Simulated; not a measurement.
# The (100) face of fcc Cu (8-atom slab): surface electronic structure

How far below the vacuum do the levels of the (100) face of fcc Cu (8-atom slab) lie, and where along the normal do they sit?

What experiments report for this system:
- Work function, clean Cu(100) surface: 4.65 eV (UPS (He I) secondary electron cut-off, normal emission; single crystal cleaned by Ar+ bombardment and annealing in UHV). “Self-assembly of the chiral donor-acceptor molecule DCzDCN on Cu(100)”, 2023, arxiv:2310.19534.
- Work function, bare Cu(100) surface: 4.73 eV (clean single crystal surface, literature value; cited literature value, quoted in passing; measurement method and temperature not given). Quoted in “Contrasting Mechanisms for Photodissociation of Methyl Halides Adsorbed on Thin Films of C6H6 and C6F6”, 2021, arxiv:2101.10381.

Calculated with an electronic-structure code; DFT, PBEsol, plane-wave PAW, scalar-relativistic; PAW set soft_1.

## (1) The structure

The cell holds 8 atoms: 8 Cu. Cell: a = 2.556 Å, b = 2.556 Å, c = 26.652 Å, α = 90.0°, β = 90.0°, γ = 90.0°. It derives from Cu. How the cell was made: stoichiometric; both faces alike; layers: 8. Regions: L1, 1 atom (1 Cu); L2, 1 atom (1 Cu); L3, 1 atom (1 Cu); mid, 2 atoms (2 Cu); rest, 3 atoms (3 Cu). Vacuum lies along c.

## (2) Relaxation

Levels and vacuum steps follow bond lengths, so the atoms are relaxed first. 2 atoms are held to stand for the bulk.

Contents of input.yaml:

```yaml
crystal:
  lattice:
    - [2.556191014, 0.0, 0.0]
    - [0.0, 2.556191014, 0.0]
    - [0.0, 0.0, 26.6525]
  atoms:
    - { symbol: Cu, position: [0.0, 0.0, 0.737360473] }
    - { symbol: Cu, position: [0.5, 0.5, 0.669543195] }
    - { symbol: Cu, position: [0.0, 0.0, 0.601725917] }
    - { symbol: Cu, position: [0.5, 0.5, 0.533908639] }
    - { symbol: Cu, position: [0.0, 0.0, 0.466091361] }
    - { symbol: Cu, position: [0.5, 0.5, 0.398274083] }
    - { symbol: Cu, position: [0.0, 0.0, 0.330456805] }
    - { symbol: Cu, position: [0.5, 0.5, 0.262639527] }
kpoints:
  mp_grid: { grid: [12, 12, 1] }
scf:
  occupations: { method: fermi_dirac, width: 0.05 }
  n_extra_bands: 8
hamiltonian:
  xc: pbesol
  pseudopotentials: { kind: paw, paw: { folder: soft_1 }, xc_functional: pbe }
output:
  forces: true
  write_potential: true
  volumetric_format: []
relax:
  f_tol: 0.03
  max_steps: 45
  constraints: [{ sites: [3, 4] }]
```

Started as:

```
dft run input.yaml --threads 4 --pin off --max-ram 11264MiB --backend cpu --events-out ev --progress --plain --runs-dir out
```

Numbers of over 12 decimals in the logs are rounded to 6 here.

The program printed:

```text
scf.n_extra_bands = 8 over 76 filled bands (N_el = 152.0): the run solves 84 bands
Engine: dft, x86_64-unknown-linux-gnu
Pseudopotentials: kind: paw
Pseudopotential: Cu, paw, valence charge 19, recommended cutoff 420 eV (normal), soft_1/Cu.paw
Functional definition: PBEsol
  exchange = pbesol_x
  correlation = pbesol_c
Crystal: 8 atoms, lattice volume = 174.150 Å³
Basis set: ecut = 420 eV, 3413 PW (Γ), exchange–correlation on 36×36×360 points (8 copies of the dense FFT grid, shifted against one another)
Bands: 84, of which v1, the nominal top of the filled ones, is band 76 counted from 1 (75 counted from 0)
Symmetry: 16 space group operations
Space group: P4/nmm (ITA 129), of the structure as read, at distance tolerance 5.6e-5 Å
k-points: 28 of 144
Non-local potential: Cu, projectors of the file, l = 0: 3, l = 1: 2, l = 2: 3, l = 3: 1
PAW form: soft (Blöchl's): semilocal exchange-correlation on the pseudo side does not see the compensation charge
PAW frozen core: Cu, regenerated for the run's functional, and the local potential with it (the file was generated under x = pbe(κ = 0.804, μ = 0.219515), c = pbe(β = 0.066725))
PAW one-centre angular grid: Cu, 590 points (default); XC on 64 Gauss nodes
Initial density: superposition of atomic densities (neutral atoms: chi_scale 0, normalization atom)
Initial wavefunctions: pseudopotential atomic-orbital guess
Functional: x = pbesol(κ = 0.804, μ = 0.123457), c = pbesol(β = 0.046)
SCF iter   1: F=—  HF=-52716.721266 eV  |F-HF|=—  |Δ(HF+E_count)|=         —  Δρ=2.09e-1  dr2=4.54e1  ethr=3.10e-3  ⟨swp⟩=6.3  Hψ=8984  notcnv=0
preconditioner: auto → LDOS  [metal: Δε(μ)=0.019 eV  Ē_g=5.682 eV  σ=0.050 eV  W_gap=0.09  n_scr=58 (ndim 8)  ℏωp=26.4 eV  f_vac=0.430  D(μ)=4.75/eV (n_scr^D=18)  β→1.0]
SCF iter   2: F=—  HF=-52766.199938 eV  |F-HF|=—  |Δ(HF+E_count)|=    4.95e1  Δρ=4.15e-1  dr2=1.87e2  ethr=3.10e-3  ⟨swp⟩=4.0  Hψ=8277  notcnv=0  defer=31  recentre
SCF iter   3: F=—  HF=-52709.008939 eV  |F-HF|=—  |Δ(HF+E_count)|=    5.72e1  Δρ=4.43e-2  dr2=2.85e0  ethr=3.10e-3  ⟨swp⟩=4.0  Hψ=6816  notcnv=0  defer=51
SCF iter   4: F=—  HF=-52708.674063 eV  |F-HF|=—  |Δ(HF+E_count)|=   3.35e-1  Δρ=1.57e-2  dr2=4.25e-1  ethr=1.87e-3  ⟨swp⟩=2.1  Hψ=4106  notcnv=0  defer=45
SCF iter   5: F=—  HF=-52708.624047 eV  |F-HF|=—  |Δ(HF+E_count)|=   5.00e-2  Δρ=9.94e-3  dr2=2.38e-1  ethr=2.80e-4  ⟨swp⟩=2.0  Hψ=4142  notcnv=0  defer=46
SCF iter   6: F=—  HF=-52708.614718 eV  |F-HF|=—  |Δ(HF+E_count)|=   9.33e-3  Δρ=4.99e-3  dr2=6.86e-2  ethr=1.57e-4  ⟨swp⟩=1.9  Hψ=2554  notcnv=0  defer=48
SCF iter   7: F=—  HF=-52708.612114 eV  |F-HF|=—  |Δ(HF+E_count)|=   2.60e-3  Δρ=1.43e-3  dr2=8.31e-3  ethr=4.51e-5  ⟨swp⟩=2.1  Hψ=3084  notcnv=0  defer=48
SCF iter   8: F=—  HF=-52708.612046 eV  |F-HF|=—  |Δ(HF+E_count)|=   6.86e-5  Δρ=4.86e-4  dr2=9.98e-4  ethr=5.47e-6  ⟨swp⟩=1.9  Hψ=3155  notcnv=0  defer=48
SCF iter   9: F=—  HF=-52708.612244 eV  |F-HF|=—  |Δ(HF+E_count)|=   1.98e-4  Δρ=3.16e-4  dr2=1.75e-4  ethr=6.57e-7  ⟨swp⟩=2.1  Hψ=2931  notcnv=0  defer=48
SCF iter  10: F=—  HF=-52708.612227 eV  |F-HF|=—  |Δ(HF+E_count)|=   1.66e-5  Δρ=1.18e-4  dr2=1.91e-5  ethr=1.48e-8  ⟨swp⟩=10.6  Hψ=21774  notcnv=0
SCF iter  11: F=-52708.612233 eV  HF=-52708.612234 eV  |F-HF|=1.18e-6  |Δ(HF+E_count)|=   7.11e-6  Δρ=3.91e-5  dr2=4.09e-6  ethr=1.25e-8  ⟨swp⟩=11.0  Hψ=21581  notcnv=0
SCF 1 converged in 11 iterations: F = -52708.612233 eV  dr2 = 4.09e-6
  greatest PAW one-centre occupation: 1.000 electrons in one spin orbital (limit 2), on the Cu atom at site 7 (counted from 0), in its partial waves of l = 0
relax step   1: F+E_penalty+E_count = -52708.61223323 eV  Δ(F+E_penalty+E_count) = +0.000e0 eV  max|allowed force component| = 4.529e-1 eV/Å  Δτ_max = 0.0000 Å  (11 SCF iters, dr2 threshold 2.25e-5 eV, accepted)
Initial density: handed on by an earlier stage of this run
Initial wavefunctions: those handed on with the density
iter 1 solved again at ethr=8.94e-5 eV; its pass at ethr=3.10e-3 eV (dr2=1.36e-1 eV) is discarded
SCF iter   1: F=—  HF=-52708.700017 eV  |F-HF|=—  |Δ(HF+E_count)|=         —  Δρ=1.15e-2  dr2=1.33e-1  ethr=8.94e-5  ⟨swp⟩=2.1  Hψ=9118  notcnv=0  defer=45
preconditioner: auto → LDOS  [metal: Δε(μ)=0.016 eV  Ē_g=6.440 eV  σ=0.050 eV  W_gap=0.08  n_scr=58 (ndim 8)  ℏωp=26.4 eV  f_vac=0.434  D(μ)=4.77/eV (n_scr^D=18)  β→1.0]
SCF iter   2: F=—  HF=-52708.714701 eV  |F-HF|=—  |Δ(HF+E_count)|=   1.47e-2  Δρ=1.49e-2  dr2=2.89e-1  ethr=8.74e-5  ⟨swp⟩=2.5  Hψ=4513  notcnv=0  defer=45  recentre
SCF iter   3: F=—  HF=-52708.674381 eV  |F-HF|=—  |Δ(HF+E_count)|=   4.03e-2  Δρ=7.34e-3  dr2=8.55e-2  ethr=8.74e-5  ⟨swp⟩=2.4  Hψ=4904  notcnv=0  defer=45
SCF iter   4: F=—  HF=-52708.664300 eV  |F-HF|=—  |Δ(HF+E_count)|=   1.01e-2  Δρ=1.16e-3  dr2=1.75e-2  ethr=5.62e-5  ⟨swp⟩=2.0  Hψ=3537  notcnv=0  defer=45
SCF iter   5: F=—  HF=-52708.665080 eV  |F-HF|=—  |Δ(HF+E_count)|=   7.79e-4  Δρ=2.15e-3  dr2=4.89e-3  ethr=1.15e-5  ⟨swp⟩=2.0  Hψ=3498  notcnv=0  defer=45
SCF iter   6: F=—  HF=-52708.664035 eV  |F-HF|=—  |Δ(HF+E_count)|=   1.04e-3  Δρ=4.95e-4  dr2=4.77e-4  ethr=3.22e-6  ⟨swp⟩=2.1  Hψ=3545  notcnv=0  defer=45
SCF iter   7: F=—  HF=-52708.664058 eV  |F-HF|=—  |Δ(HF+E_count)|=   2.32e-5  Δρ=1.26e-4  dr2=1.29e-5  ethr=3.14e-7  ⟨swp⟩=2.1  Hψ=3568  notcnv=0  defer=45
SCF iter   8: F=-52708.664061 eV  HF=-52708.664065 eV  |F-HF|=4.00e-6  |Δ(HF+E_count)|=   6.34e-6  Δρ=6.57e-5  dr2=4.22e-6  ethr=8.43e-9  ⟨swp⟩=11.4  Hψ=22233  notcnv=0
SCF 2 converged in 8 iterations: F = -52708.664061 eV  dr2 = 4.22e-6
relax step   2: F+E_penalty+E_count = -52708.66406062 eV  Δ(F+E_penalty+E_count) = -5.183e-2 eV  max|allowed force component| = 3.006e-1 eV/Å  Δτ_max = 0.0902 Å  (8 SCF iters, dr2 threshold 1.28e-5 eV, accepted)
SCF iter   1: F=—  HF=-52708.828797 eV  |F-HF|=—  |Δ(HF+E_count)|=         —  Δρ=2.25e-2  dr2=5.80e-1  ethr=2.73e-3  ⟨swp⟩=5.5  Hψ=6121  notcnv=0  defer=13
preconditioner: auto → LDOS  [metal: Δε(μ)=0.032 eV  Ē_g=6.559 eV  σ=0.050 eV  W_gap=0.16  n_scr=58 (ndim 8)  ℏωp=26.4 eV  f_vac=0.446  D(μ)=4.47/eV (n_scr^D=18)  β→1.0]
SCF iter   2: F=—  HF=-52708.877902 eV  |F-HF|=—  |Δ(HF+E_count)|=   4.91e-2  Δρ=2.71e-2  dr2=1.04e0  ethr=3.82e-4  ⟨swp⟩=3.0  Hψ=5380  notcnv=0  defer=43
SCF iter   3: F=—  HF=-52708.707787 eV  |F-HF|=—  |Δ(HF+E_count)|=   1.70e-1  Δρ=5.23e-3  dr2=1.73e-1  ethr=3.82e-4  ⟨swp⟩=2.1  Hψ=4294  notcnv=0  defer=43
SCF iter   4: F=—  HF=-52708.700662 eV  |F-HF|=—  |Δ(HF+E_count)|=   7.13e-3  Δρ=2.88e-3  dr2=3.93e-2  ethr=1.14e-4  ⟨swp⟩=2.1  Hψ=3875  notcnv=0  defer=44
SCF iter   5: F=—  HF=-52708.701990 eV  |F-HF|=—  |Δ(HF+E_count)|=   1.33e-3  Δρ=4.06e-3  dr2=2.43e-2  ethr=2.59e-5  ⟨swp⟩=2.2  Hψ=3732  notcnv=0  defer=44
SCF iter   6: F=—  HF=-52708.698654 eV  |F-HF|=—  |Δ(HF+E_count)|=   3.34e-3  Δρ=7.44e-4  dr2=1.87e-3  ethr=1.60e-5  ⟨swp⟩=2.0  Hψ=3484  notcnv=0  defer=44
SCF iter   7: F=—  HF=-52708.698587 eV  |F-HF|=—  |Δ(HF+E_count)|=   6.69e-5  Δρ=3.94e-4  dr2=1.99e-4  ethr=1.23e-6  ⟨swp⟩=2.0  Hψ=3518  notcnv=0  defer=44
SCF iter   8: F=—  HF=-52708.698590 eV  |F-HF|=—  |Δ(HF+E_count)|=   3.00e-6  Δρ=1.10e-4  dr2=1.95e-5  ethr=1.31e-7  ⟨swp⟩=2.0  Hψ=3980  notcnv=0  defer=44
SCF iter   9: F=—  HF=-52708.698596 eV  |F-HF|=—  |Δ(HF+E_count)|=   5.43e-6  Δρ=6.91e-5  dr2=9.32e-6  ethr=3.72e-9  ⟨swp⟩=11.8  Hψ=22855  notcnv=0
SCF iter  10: F=-52708.698594 eV  HF=-52708.698595 eV  |F-HF|=5.76e-7  |Δ(HF+E_count)|=   7.39e-7  Δρ=3.99e-5  dr2=2.95e-6  ethr=3.72e-9  ⟨swp⟩=10.9  Hψ=21330  notcnv=0
SCF 3 converged in 10 iterations: F = -52708.698594 eV  dr2 = 2.95e-6
relax step   3: F+E_penalty+E_count = -52708.69859420 eV  Δ(F+E_penalty+E_count) = -3.453e-2 eV  max|allowed force component| = 4.027e-2 eV/Å  Δτ_max = 0.1599 Å  (10 SCF iters, dr2 threshold 5.65e-6 eV, accepted)
SCF iter   1: F=—  HF=-52708.699357 eV  |F-HF|=—  |Δ(HF+E_count)|=         —  Δρ=1.06e-3  dr2=9.88e-4  ethr=1.39e-5  ⟨swp⟩=3.2  Hψ=4631  notcnv=0  defer=45
preconditioner: auto → LDOS  [metal: Δε(μ)=0.056 eV  Ē_g=6.571 eV  σ=0.050 eV  W_gap=0.27  n_scr=58 (ndim 8)  ℏωp=26.4 eV  f_vac=0.446  D(μ)=4.19/eV (n_scr^D=16)  β→1.0]
SCF iter   2: F=—  HF=-52708.699342 eV  |F-HF|=—  |Δ(HF+E_count)|=   1.50e-5  Δρ=1.25e-3  dr2=1.88e-3  ethr=6.50e-7  ⟨swp⟩=3.0  Hψ=5103  notcnv=0  defer=43
SCF iter   3: F=—  HF=-52708.699217 eV  |F-HF|=—  |Δ(HF+E_count)|=   1.25e-4  Δρ=1.04e-3  dr2=1.22e-3  ethr=6.50e-7  ⟨swp⟩=2.3  Hψ=4355  notcnv=0  defer=43
SCF iter   4: F=—  HF=-52708.699025 eV  |F-HF|=—  |Δ(HF+E_count)|=   1.92e-4  Δρ=3.94e-4  dr2=1.88e-4  ethr=6.50e-7  ⟨swp⟩=2.0  Hψ=3164  notcnv=0  defer=43
SCF iter   5: F=—  HF=-52708.699006 eV  |F-HF|=—  |Δ(HF+E_count)|=   1.92e-5  Δρ=1.86e-4  dr2=4.01e-5  ethr=1.23e-7  ⟨swp⟩=2.0  Hψ=3298  notcnv=0  defer=43
SCF iter   6: F=—  HF=-52708.698977 eV  |F-HF|=—  |Δ(HF+E_count)|=   2.90e-5  Δρ=3.67e-5  dr2=3.13e-6  ethr=2.64e-8  ⟨swp⟩=2.0  Hψ=3466  notcnv=0  defer=43
SCF iter   7: F=—  HF=-52708.698978 eV  |F-HF|=—  |Δ(HF+E_count)|=   5.59e-7  Δρ=9.83e-6  dr2=1.23e-7  ethr=2.06e-9  ⟨swp⟩=2.0  Hψ=3588  notcnv=0  defer=43
SCF iter   8: F=-52708.698978 eV  HF=-52708.698978 eV  |F-HF|=3.38e-8  |Δ(HF+E_count)|=   1.26e-7  Δρ=4.42e-6  dr2=3.26e-8  ethr=6.58e-11  ⟨swp⟩=9.5  Hψ=16678  notcnv=0
SCF 4 converged in 8 iterations: F = -52708.698978 eV  dr2 = 3.26e-8
relax step   4: F+E_penalty+E_count = -52708.69897775 eV  Δ(F+E_penalty+E_count) = -3.836e-4 eV  max|allowed force component| = 9.474e-4 eV/Å  Δτ_max = 0.0107 Å  (8 SCF iters, accepted)
NSCF: frozen V_eff on 28 k-points
the band table was solved once a step of the walk had ended and its energy, with any forces and stress, was formed, with the checks that follow a solve (10351 applications of the Hamiltonian). They found nothing against the state; the energy, forces and stress were not computed again (output.eigenvalues in the input reference)
WARN: The output density's exchange-correlation potential varies sharply where the density is thin. Do not read a vacuum level from v_tot or v_xc, or from such a field of the output density. On a cell that repeats whose density bears no net charge and no dipole along the vacuum's axis use v_es (v_loc + v_h of the components); under efield.dipole_correction with no amplitude use v_es + v_field, which holds any externa [...]
SCF converged after 8 iterations
Free energy (F): -52708.698978 eV
Harris-Foulkes:  -52708.698978 eV  (|F-HF|=3.38e-8)
Internal energy: -52708.665736 eV  (E = F + TS)
E sigma→0 (E₀):  -52708.682357 eV
Entropy (-TS):   -0.033241 eV (-4.155 meV/atom)
Fermi energy:    6.669066 eV
--- Per-component energies (eV) ---
  E_band       = -4389.023707
  E_kinetic    = 2098.687323
  E_local      = -360628.062092  (includes V_loc(G=0)·N_el)
  E_nonlocal   = 7134.310064
  E_hartree    = 176819.897521
  E_xc         = -548.334994
  E_vxc        = -710.631720  (∫ρ·V_xc dr)
  E_paw        = -14232.066284  (= ΣΔE_a)
  E_vpaw       = -5923.195808  (= ΣTr[D̂ρ^β])
  E_aug_tail   = 0.007732  (compensation charges beyond the density's cutoff)
  E_ewald      = 136645.245372
  E_core_change = 1.649621  (= ΣΔE_core)
  E_smearing   = -0.033241  (= −TS)
  E_closure    = 0.000000  (closes the sum)
  Σ components = -52708.698978   (vs F -52708.698978, Δ=0.00e0)
--- Forces (eV/Å), atoms counted from 1 ---
  atom   1  Cu     0.00000000     0.00000000     0.00005194
  atom   2  Cu     0.00000000    -0.00000000     0.00094738
  atom   3  Cu    -0.00000000     0.00000000    -0.00021846
  atom   4  Cu     0.00000000     0.00000000    -0.24478636
  atom   5  Cu     0.00000000     0.00000000     0.24478636
  atom   6  Cu    -0.00000000     0.00000000     0.00021846
  atom   7  Cu     0.00000000     0.00000000    -0.00094738
  atom   8  Cu     0.00000000     0.00000000    -0.00005194
  max |Σ_I F_I| component: 4.05e-17 eV/Å
--- Band table (eV; the first three rows and the last of 28) ---
  k-point 0: bands = [... 72 lower, 5.1633, 5.1633, 5.2089, 5.2101, 5.2419, 5.2419, 6.0625, 7.4820, ... 4 higher]
  k-point 1: bands = [... 72 lower, 5.0390, 5.1507, 5.1557, 5.2189, 5.2552, 5.3025, 6.4282, 7.8013, ... 4 higher]
  k-point 2: bands = [... 72 lower, 5.0254, 5.0961, 5.1450, 5.2333, 5.2401, 5.8711, 7.1468, 8.5645, ... 4 higher]
  k-point 27: bands = [... 72 lower, 8.2737, 8.2737, 9.1863, 9.1863, 10.5256, 10.5256, 12.0055, 12.0055, ... 4 higher]
--- Relaxed structure (4 steps of the walk, 4 accepted, 0 SCFs on fresh bases) ---
  F+E_penalty+E_count = -52708.69897775 eV   max|allowed force component| = 9.474e-4 eV/Å
  atoms:
    - { symbol: Cu, position: [0, 0, 0.728377] }
    - { symbol: Cu, position: [0.5, 0.5, 0.665001] }
    - { symbol: Cu, position: [0, 0, 0.599203] }
    - { symbol: Cu, position: [0.5, 0.5, 0.533909] }
    - { symbol: Cu, position: [0.0, 0.0, 0.466091] }
    - { symbol: Cu, position: [0.5, 0.5, 0.400797] }
    - { symbol: Cu, position: [0, 0, 0.334999] }
    - { symbol: Cu, position: [0.5, 0.5, 0.271623] }
```

The job ended after 27 s (4 threads of AMD EPYC 7B13 (Zen 3), shared host; peak memory 0.85 GiB).

Relaxation path:

```csv
step,energy less that of the first step (eV),largest force component (eV/Å)
1,0.0000,0.4529
2,-0.0518,0.3006
3,-0.0864,0.0403
4,-0.0867,0.0009
```

The run keeps the 16 symmetry operations that it works with, so distortions that break them were not tested.

The atoms that moved most (Å):

```csv
atom,dx,dy,dz,length
Cu1,0.000,0.000,-0.239,0.239
Cu8,0.000,0.000,0.239,0.239
Cu2,0.000,0.000,-0.121,0.121
Cu7,0.000,0.000,0.121,0.121
Cu3,0.000,0.000,-0.067,0.067
Cu6,0.000,0.000,0.067,0.067
```

Numbers from this step:

```
free energy               : -52708.6990 eV
energy at zero smearing   : -52708.6824 eV
smearing term TS          : 0.03324 eV
Fermi energy              : 6.669 eV
symmetry operations       : 16
work function, upper face : 4.655 eV
work function, lower face : 4.655 eV
```

The relaxation ends 11 meV an atom lower, with a largest force component of 9.5e-4 eV/Å on the free atoms.

## (3) Bands by layer

The main run: bands along the zone's path, each state's share in the top and middle regions, the DOS and the planar potential.

Contents of input.yaml:

```yaml
crystal:
  lattice:
    - [2.556191014, 0.0, 0.0]
    - [0.0, 2.556191014, 0.0]
    - [0.0, 0.0, 26.6525]
  atoms:
    - { symbol: Cu, position: [0.0, 0.0, 0.7283772444] }
    - { symbol: Cu, position: [0.5, 0.5, 0.6650006285] }
    - { symbol: Cu, position: [0.0, 0.0, 0.5992034964] }
    - { symbol: Cu, position: [0.5, 0.5, 0.533908639] }
    - { symbol: Cu, position: [0.0, 0.0, 0.466091361] }
    - { symbol: Cu, position: [0.5, 0.5, 0.4007965036] }
    - { symbol: Cu, position: [0.0, 0.0, 0.3349993715] }
    - { symbol: Cu, position: [0.5, 0.5, 0.2716227556] }
kpoints:
  mp_grid: { grid: [14, 14, 1] }
scf:
  occupations: { method: fermi_dirac, width: 0.05 }
  n_extra_bands: 8
hamiltonian:
  xc: pbesol
  pseudopotentials: { kind: paw, paw: { folder: soft_1 }, xc_functional: pbe }
output:
  forces: true
  write_potential: true
  volumetric_format: []
  dos:
    projected: true
    de: 0.05
    e_range: [-30, 12]
    method: { smearing: { sigma: 0.15, scheme: gaussian } }
  eigenstates:
    kpoints:
      - [0.5, 0.5, 0.0]
      - [0.475, 0.475, 0.0]
      - [0.45, 0.45, 0.0]
      - [0.425, 0.425, 0.0]
      - [0.4, 0.4, 0.0]
      - [0.375, 0.375, 0.0]
      # [... 40 more points ...]
      - [0.5, 0.42857143, 0.0]
      - [0.5, 0.46428571, 0.0]
    e_range: [-8.0, 4.0]
    unfold:
      supercell_matrix: [[1, 0, 0], [0, 1, 0], [0, 0, 1]]
      layers:
        axis: 3
        edges: [0.121543, 0.367897, 0.403725, 0.596275, 0.632102, 0.878456]
```

The program printed:

```text
[...]
Crystal: 8 atoms, lattice volume = 174.150 Å³
Basis set: ecut = 420 eV, 3413 PW (Γ), exchange–correlation on 36×36×360 points (8 copies of the dense FFT grid, shifted against one another)
Bands: 84, of which v1, the nominal top of the filled ones, is band 76 counted from 1 (75 counted from 0)
Symmetry: 16 space group operations
[...]
k-points: 36 of 196
[...]
SCF iter   1: F=—  HF=-52716.930974 eV  |F-HF|=—  |Δ(HF+E_count)|=         —  Δρ=2.08e-1  dr2=4.46e1  ethr=3.10e-3  ⟨swp⟩=6.6  Hψ=11993  notcnv=0
[...]
SCF iter  12: F=-52708.734095 eV  HF=-52708.734095 eV  |F-HF|=1.19e-8  |Δ(HF+E_count)|=   1.36e-7  Δρ=7.60e-6  dr2=7.83e-8  ethr=6.58e-11  ⟨swp⟩=14.4  Hψ=25923  notcnv=0
SCF 1 converged in 12 iterations: F = -52708.734095 eV  dr2 = 7.83e-8
[...]
NSCF: frozen V_eff on 48 k-points
[...]
SCF converged after 12 iterations
Free energy (F): -52708.734095 eV
[...]
Internal energy: -52708.716942 eV  (E = F + TS)
E sigma→0 (E₀):  -52708.725519 eV
Entropy (-TS):   -0.017153 eV (-2.144 meV/atom)
Fermi energy:    6.673108 eV
[...]
--- Forces (eV/Å), atoms counted from 1 ---
  atom   1  Cu     0.00000000     0.00000000    -0.00527372
  atom   2  Cu     0.00000000     0.00000000     0.00001503
  atom   3  Cu     0.00000000     0.00000000     0.00255824
  atom   4  Cu     0.00000000     0.00000000    -0.25270028
  atom   5  Cu     0.00000000     0.00000000     0.25270028
  atom   6  Cu     0.00000000     0.00000000    -0.00255824
  atom   7  Cu     0.00000000     0.00000000    -0.00001503
  atom   8  Cu     0.00000000     0.00000000     0.00527372
  max |Σ_I F_I| component: 2.43e-17 eV/Å
--- Band table (eV; the first three rows and the last of 36) ---
  k-point 0: bands = [... 72 lower, 5.1695, 5.1695, 5.2209, 5.2219, 5.2440, 5.2440, 6.0645, 7.4857, ... 4 higher]
  k-point 1: bands = [... 72 lower, 5.0878, 5.1709, 5.1710, 5.2229, 5.2368, 5.2600, 6.3459, 7.7251, ... 4 higher]
  k-point 2: bands = [... 72 lower, 5.0484, 5.1174, 5.1412, 5.2446, 5.2484, 5.6991, 6.9255, 8.3205, ... 4 higher]
  k-point 35: bands = [... 72 lower, 8.2733, 8.2733, 9.1887, 9.1887, 10.5286, 10.5286, 12.0087, 12.0087, ... 4 higher]
```

It took 18 s on 4 threads; peak memory 0.99 GiB; 68 s of CPU time.

The column dr2 measures how far the density is from self-consistency, as an energy; F and HF (Harris–Foulkes) agree once it is small.

This step gave:

- free energy: -52708.7341 eV
- energy at zero smearing: -52708.7255 eV
- smearing term TS: 0.01715 eV
- Fermi energy: 6.673 eV
- zero of energy: Fermi level
- share of occupied states in no projected shell: 0.0147 of the occupied states in the window
- DOS at the Fermi level: 2.252 states/eV/cell
- work function, upper face: 4.648 eV
- work function, lower face: 4.648 eV

(Part 1 of 2 ends here.)

[Logs are printed without paths, hosts, clocks, repeated set-up lines and the standing remarks that a program may print on its own settings, such as how far it seeks lower states.]

[Hosts, paths, dates, database ids (printed as entryN), source tags and the programs' standing remarks are cut or masked in the printed files.]

[Maps of the electrostatic potential energy from the program leave out the sawtooth potential of an applied field or a dipole correction, so their vacuum need not be flat; work functions include it.]
